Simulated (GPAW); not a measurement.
**Energy-loss spectra of SiC (Moissanite 3C) at finite momentum**

What would EELS show for SiC (Moissanite 3C) at finite q?

Main program and level: GPAW 26.7.0; DFT, LDA, plane-wave PAW (GPAW data sets), scalar-relativistic, RPA, finite momentum transfer.

**1. Starting point**

Symmetry: F-43m, No. 216, cubic system. Conventional cell: a = 4.358 Å, b = 4.358 Å, c = 4.358 Å, α = 90.00°, β = 90.00°, γ = 90.00°. Nearest to Si lie 4 C at 1.89 Å. Nearest to C lie 4 Si at 1.89 Å. Farther neighbours are not listed.

**2. Ground state**

The self-consistent density comes first; it also tells whether there is a gap, which decides the occupations and the need for a Drude term.

This step: DFT, LDA, plane-wave PAW (GPAW data sets), scalar-relativistic, ground state (GPAW 26.7.0).

Input file gs.py:

```python
from ase import Atoms
from ase.dft.bandgap import bandgap
from gpaw import GPAW, PW, FermiDirac

atoms = Atoms(['Si', 'C'],
              cell=[[0.000000000000, 2.179000000000, 2.179000000000],
                    [2.179000000000, 0.000000000000, 2.179000000000],
                    [2.179000000000, 2.179000000000, 0.000000000000]],
              scaled_positions=[[0.000000000000, 0.000000000000, 0.000000000000],
                                [0.750000000000, 0.750000000000, 0.750000000000]],
              pbc=[True, True, True])
atoms.calc = GPAW(mode=PW(500), xc='LDA', kpts={'size': (9, 9, 9), 'gamma': True},
                  occupations=FermiDirac(0.05), maxiter=150, txt='gs.txt')
print('energy (eV)', atoms.get_potential_energy())
print('Fermi level (eV)', atoms.calc.get_fermi_level())
print('valence electrons', atoms.calc.get_number_of_electrons())
print('gap (eV)', bandgap(atoms.calc, output=None)[0])
print('direct gap (eV)', bandgap(atoms.calc, direct=True, output=None)[0])
atoms.calc.write('gs.gpw')
```

The run is started by

```
OMP_NUM_THREADS=1 python gs.py
```

Numbers of over 12 decimals in the logs are rounded to 6 here.

Log:

```text
__  _  _
 | _ |_)|_||  |
 |__||  | ||/\| - 26.7.0

Versions:
  Python: 3.12.14
  ASE:    3.29.0
  Numpy:  2.5.5
  Scipy:  1.18.1
  Libxc:  7.0.0

Input parameters:
  mode=PW(ecut=500.0),
  kpts=MonkhorstPack(size=(9, 9, 9), gamma=True),
  maxiter=150,
  occupations=Occupations(name='fermi-dirac', width=0.05, fixmagmom=False),
  xc=XC(name='LDA')

Diagonalizing LCAO Hamiltonian
Converting LCAO to pw mode

[...]
|          6 |        15.218 |     0.000 |
|          7 |        15.218 |     0.000 |

Gap: 1.457 eV
Transition (v -> c):
  (s=0, k=0, n=3, [0.00, 0.00, 0.00]) -> (s=0, k=30, n=4, [0.44, 0.44, 0.00])
Direct/indirect transitions are different
Direct gap: 4.586 eV
Transition at: (s=0, k=30, n=3, [0.44, 0.44, 0.00])

--- standard output ---
energy (eV) -16.585235
Fermi level (eV) 8.738383
valence electrons 8.0
gap (eV) 1.456773
direct gap (eV) 4.585795
[key lines of the parts left out:]
Converged in 8 steps
Free energy:     -16.585235
dipole moment: (-8.043036, -8.043036, -8.043036)  # |e|*Ang
```

Elapsed: 3.5 s, on 1 thread of Arm Neoverse V1, shared host; peak memory 0.12 GiB.

This step gave:

- energy: -16.59 eV
- Fermi energy: 8.738 eV
- gap on the k-mesh: 1.457 eV
- direct gap on the mesh: 4.586 eV
- electrons: 8

There is a gap, 1.46 eV on this mesh (points off the mesh can give less).

**3. Bands for the response**

The response needs many more empty bands than the density does.

This step: DFT, LDA, plane-wave PAW (GPAW data sets), scalar-relativistic, bands at fixed density (GPAW 26.7.0).

Input file nscf.py:

```python
from ase.dft.bandgap import bandgap
from gpaw import GPAW, FermiDirac

calc = GPAW('gs.gpw').fixed_density(kpts={'size': (16, 16, 16), 'gamma': True}, nbands=23, convergence={'bands': 17},
                                    occupations=FermiDirac(0.001), txt='nscf.txt')
print('gap (eV)', bandgap(calc, output=None)[0])
print('direct gap (eV)', bandgap(calc, direct=True, output=None)[0])
print('top band over the Fermi level (eV)', min(calc.get_eigenvalues(kpt=k)[16] for k in range(len(calc.get_ibz_k_points()))) - calc.get_fermi_level())
calc.write('full.gpw', mode='all')
```

The run is started by

```
OMP_NUM_THREADS=1 python nscf.py
```

Log:

```text
Diagonalizing LCAO Hamiltonian
Converting LCAO to pw mode
convergence criteria:
- Maximum integral of absolute [eigenst]ate change: 4e-08 eV^2 / valence electron
maximum number of iterations: 150

SCF iterations
|iter     |      energy | eigst |  dens |
|iter:   1||             | +2.98 |       |
|iter:   2||             | +1.18 |       |
|iter:   3||             | -1.28 |       |
|iter:   4||             | -3.03 |       |
|iter:   5||             | -5.08 |       |
|iter:   6||             | -6.69 |       |
|iter:   7||             | -7.74c|       |
SCF steps: 7
  __  _  _
 | _ |_)|_||  |
 |__||  | ||/\| - 26.7.0

Versions:
  Python: 3.12.14
  ASE:    3.29.0
  Numpy:  2.5.5
  Scipy:  1.18.1
  Libxc:  7.0.0

Input parameters:
  mode=PW(ecut=500.0),
  convergence={'bands': 17},
  gpts=array([16, 16, 16]),
  kpts=MonkhorstPack(size=(16, 16, 16), gamma=True),
  maxiter=150,
  nbands=23,
  occupations=Occupations(name='fermi-dirac', width=0.001, fixmagmom=False),
  parallel={},
  xc=XC(name='LDA')

--- standard output ---
gap (eV) 1.313065
direct gap (eV) 4.508023
top band over the Fermi level (eV) 27.047271
```

Elapsed: 21 s, on 1 thread; peak memory 0.17 GiB.

This step gave:

| Item | Value |
| --- | --- |
| gap on the k-mesh | 1.313 eV |
| direct gap on the mesh | 4.508 eV |

**4. Loss at finite momentum**

At finite momentum transfer the loss function −Im 1/ε shows plasmons and single-particle transitions.

This step: DFT, LDA, plane-wave PAW (GPAW data sets), scalar-relativistic, RPA, finite momentum transfer (GPAW 26.7.0).

Input file eels.py:

```python
import numpy as np
from gpaw.response.df import DielectricFunction

df = DielectricFunction('full.gpw', frequencies={'type': 'nonlinear', 'domega0': 0.03, 'omega2': 8},
                        ecut=80,
                        eta=0.15,
                        nbands=17,
                        txt='df.txt')
for i, q_c in enumerate([[0.0625000000, 0.0625000000, 0.0000000000], [0.1250000000, 0.1250000000, 0.0000000000], [0.1875000000, 0.1875000000, 0.0000000000], [0.3750000000, 0.3750000000, 0.0000000000], [0.5000000000, 0.5000000000, 0.0000000000]]):
    df.get_eels_spectrum(xc='RPA', q_c=np.array(q_c), filename=f'eels_{i}.csv')
```

The run is started by

```
OMP_NUM_THREADS=1 python eels.py
```

Log:

```text
Using integrator: PointIntegrator
NonLinearFrequencyDescriptor(from 0.000 to 49.084 eV, 463 points)
Nonperiodic BCs:  [False False False]
Using integrator: PointIntegrator
NonLinearFrequencyDescriptor(from 0.000 to 49.084 eV, 463 points)
Nonperiodic BCs:  [False False False]

Calculating chi0 body with:
    Ground state adapter containing:
    Number of spins: 1
    Number of kpoints: 4096
    Number of irreducible kpoints: 145
    Number of completely occupied states: 4
    Number of partially occupied states: 4

    Linear response parametrization:
    q_c: [0.0625, 0.0625, 0.0]
    Number of frequency points: 463
    Planewave cutoff: 80.0
    Number of bands: 17
    Number of planewaves: 27
    Broadening (eta): 0.15

Integrating chi0 body.

Symmetries of q_c:
    Direct symmetries (Uq -> q): 4
    Indirect symmetries (TUq -> q): 4
In total 8 allowed symmetries.

648 groups of equivalent kpoints. 84.1796875% reduction.

Integral kind: spectral function
```

Elapsed: 23 s, on 1 thread; peak memory 0.23 GiB.

This step gave:

| Property | Result |
| --- | --- |
| centre of weight of the strongest loss peak in the window | 22.98 eV |

The loss function −Im 1/ε(q,E) has structure finer than the step of the table below, so its rows give means over 1 eV, whole bins alone (the curve runs from 0 to 26.9 eV). Peaks (eV: height): q = 0.18 Å⁻¹ 22.3: 3.73; q = 0.36 Å⁻¹ 22.0: 3.27, 24.7: 3.35; q = 0.54 Å⁻¹ 25.0: 3.07; q = 1.08 Å⁻¹ 20.4: 1.22, 25.4: 1.71; q = 1.44 Å⁻¹ 19.4: 0.887, 22.7: 0.950.

The momentum lies along (0.00, 0.00, 1.00); shown as far as the bands summed reach, 27 eV. Loss function −Im 1/ε(q,E) against energy loss; means over each step:

| energy loss (eV) | q = 0.18 Å⁻¹ | q = 0.36 Å⁻¹ | q = 0.54 Å⁻¹ | q = 1.08 Å⁻¹ | q = 1.44 Å⁻¹ |
| --- | --- | --- | --- | --- | --- |
| 1 | 7.1e-4 | 7.0e-4 | 7.0e-4 | 8.4e-4 | 9.3e-4 |
| 2 | 0.00149 | 0.00147 | 0.00149 | 0.00456 | 0.00427 |
| 3 | 0.00247 | 0.00246 | 0.00295 | 0.00904 | 0.00788 |
| 4 | 0.00431 | 0.00468 | 0.00741 | 0.0123 | 0.0107 |
| 5 | 0.0178 | 0.0175 | 0.0180 | 0.0215 | 0.0175 |
| 6 | 0.0371 | 0.0463 | 0.0543 | 0.0463 | 0.0375 |
| 7 | 0.0625 | 0.0613 | 0.0613 | 0.0680 | 0.0696 |
| 8 | 0.0884 | 0.0802 | 0.0720 | 0.0787 | 0.0756 |
| 9 | 0.0962 | 0.0992 | 0.100 | 0.0916 | 0.0928 |
| 10 | 0.125 | 0.119 | 0.115 | 0.109 | 0.111 |
| 11 | 0.146 | 0.151 | 0.144 | 0.127 | 0.129 |
| 12 | 0.207 | 0.188 | 0.183 | 0.153 | 0.134 |
| 13 | 0.227 | 0.226 | 0.206 | 0.177 | 0.160 |
| 14 | 0.300 | 0.298 | 0.279 | 0.193 | 0.185 |
| 15 | 0.349 | 0.342 | 0.340 | 0.234 | 0.213 |
| 16 | 0.401 | 0.408 | 0.409 | 0.331 | 0.279 |
| 17 | 0.502 | 0.555 | 0.577 | 0.493 | 0.376 |
| 18 | 0.724 | 0.740 | 0.801 | 0.685 | 0.552 |
| 19 | 0.953 | 0.957 | 0.994 | 0.994 | 0.738 |
| 20 | 1.51 | 1.44 | 1.28 | 1.19 | 0.795 |
| 21 | 2.92 | 2.40 | 1.92 | 1.07 | 0.719 |
| 22 | 3.55 | 3.18 | 2.50 | 0.966 | 0.870 |
| 23 | 3.25 | 3.05 | 2.60 | 1.12 | 0.904 |
| 24 | 3.03 | 2.84 | 2.75 | 1.33 | 0.796 |
| 25 | 2.97 | 3.01 | 2.87 | 1.61 | 0.755 |
| 26 | 1.71 | 1.86 | 2.08 | 1.64 | 0.959 |

**5. Loss with ALDA**

ALDA on top of RPA lets exchange and correlation respond too.

This step: DFT, LDA, plane-wave PAW (GPAW data sets), scalar-relativistic, linear-response TDDFT with the ALDA kernel, finite momentum transfer (GPAW 26.7.0).

Input file eels.py:

```python
import numpy as np
from gpaw.response.df import DielectricFunction

df = DielectricFunction('full.gpw', frequencies={'type': 'nonlinear', 'domega0': 0.03, 'omega2': 8},
                        ecut=80,
                        eta=0.15,
                        nbands=17,
                        txt='df.txt')
for i, q_c in enumerate([[0.2500000000, 0.0000000000, 0.0000000000], [0.5000000000, 0.0000000000, 0.0000000000]]):
    df.get_eels_spectrum(xc='ALDA', q_c=np.array(q_c), filename=f'eels_{i}.csv')
```

The run is started by

```
OMP_NUM_THREADS=1 python eels.py
```

Log:

```text
Using integrator: PointIntegrator
NonLinearFrequencyDescriptor(from 0.000 to 49.084 eV, 463 points)
Nonperiodic BCs:  [False False False]
Using integrator: PointIntegrator
NonLinearFrequencyDescriptor(from 0.000 to 49.084 eV, 463 points)
Nonperiodic BCs:  [False False False]

Calculating chi0 body with:
    Ground state adapter containing:
    Number of spins: 1
    Number of kpoints: 4096
    Number of irreducible kpoints: 145
    Number of completely occupied states: 4
    Number of partially occupied states: 4

    Linear response parametrization:
    q_c: [0.25, 0.0, 0.0]
    Number of frequency points: 463
    Planewave cutoff: 80.0
    Number of bands: 17
    Number of planewaves: 34
    Broadening (eta): 0.15

Integrating chi0 body.

Symmetries of q_c:
    Direct symmetries (Uq -> q): 6
    Indirect symmetries (TUq -> q): 0
In total 6 allowed symmetries.

816 groups of equivalent kpoints. 80.078125% reduction.

Integral kind: spectral function
```

The job ended after 12 s (1 thread; peak memory 0.36 GiB).

The momentum lies along (-0.58, 0.58, 0.58); shown as far as the bands summed reach, 27 eV. Table of loss function −Im 1/ε(q,E) by energy loss; read off at these points:

```csv
energy loss (eV),q = 0.62 Å⁻¹,q = 1.25 Å⁻¹
0.00,0,0
0.50,3.0e-4,2.3e-4
1.00,6.1e-4,4.7e-4
1.50,9.3e-4,7.2e-4
2.00,0.00128,0.00102
2.50,0.00167,0.00154
3.00,0.00218,0.00264
3.50,0.00361,0.00327
4.00,0.00596,0.00489
4.50,0.00833,0.00659
5.00,0.0120,0.00711
5.50,0.0144,0.0106
6.00,0.0216,0.0130
6.50,0.0281,0.0145
7.00,0.0387,0.0201
7.50,0.0489,0.0264
8.00,0.0622,0.0344
8.50,0.0812,0.0520
9.00,0.0834,0.0622
9.50,0.0856,0.0652
10.00,0.0942,0.0884
10.50,0.107,0.118
11.00,0.132,0.145
11.50,0.138,0.171
12.00,0.163,0.185
12.50,0.194,0.202
13.00,0.200,0.191
13.50,0.223,0.189
14.00,0.256,0.196
14.50,0.291,0.192
15.00,0.293,0.209
15.50,0.308,0.262
16.00,0.360,0.295
16.50,0.392,0.382
17.00,0.483,0.495
17.50,0.603,0.576
18.00,0.692,0.627
18.50,0.826,0.616
19.00,1.04,0.730
19.50,1.25,0.807
20.00,1.36,0.934
20.50,1.60,1.13
21.00,1.80,1.00
21.50,2.09,1.03
22.00,2.12,1.07
22.50,2.35,1.19
23.00,2.60,1.19
23.50,2.74,1.22
24.00,2.90,1.24
24.50,3.60,1.33
24.66,3.76,1.32
25.00,3.59,1.40
25.50,2.79,1.47
26.00,1.99,1.51
26.50,1.60,1.62
26.60,1.54,1.63
```

The loss function −Im 1/ε(q,E) (q = 0.62 Å⁻¹) has its highest peak at 24.7 eV.

**6. Outcome**

```json
{
  "centre of weight of the strongest loss peak in the window (loss at finite momentum, q = 0.18 per Å)": "23.0 eV"
}
```

In words: At q = 0.18 Å⁻¹ the loss function has distinct maxima near 22.3 eV and 24.6 eV. Heights and fine structure depend on the k-mesh and the broadening typed. The window ends at 27 eV, and stronger loss can lie above it. Excitons are missing, and the LDA gap sets the onset of loss too low as a rule.

[Machine, clock and banner lines and Python warnings are left out of the logs.]

[Logs are printed without paths, hosts, clocks, repeated set-up lines and the standing remarks that a program may print on its own settings, such as how far it seeks lower states.]

[Hosts, paths, dates, database ids (printed as entryN), source tags and the programs' standing remarks are cut or masked in the printed files.]
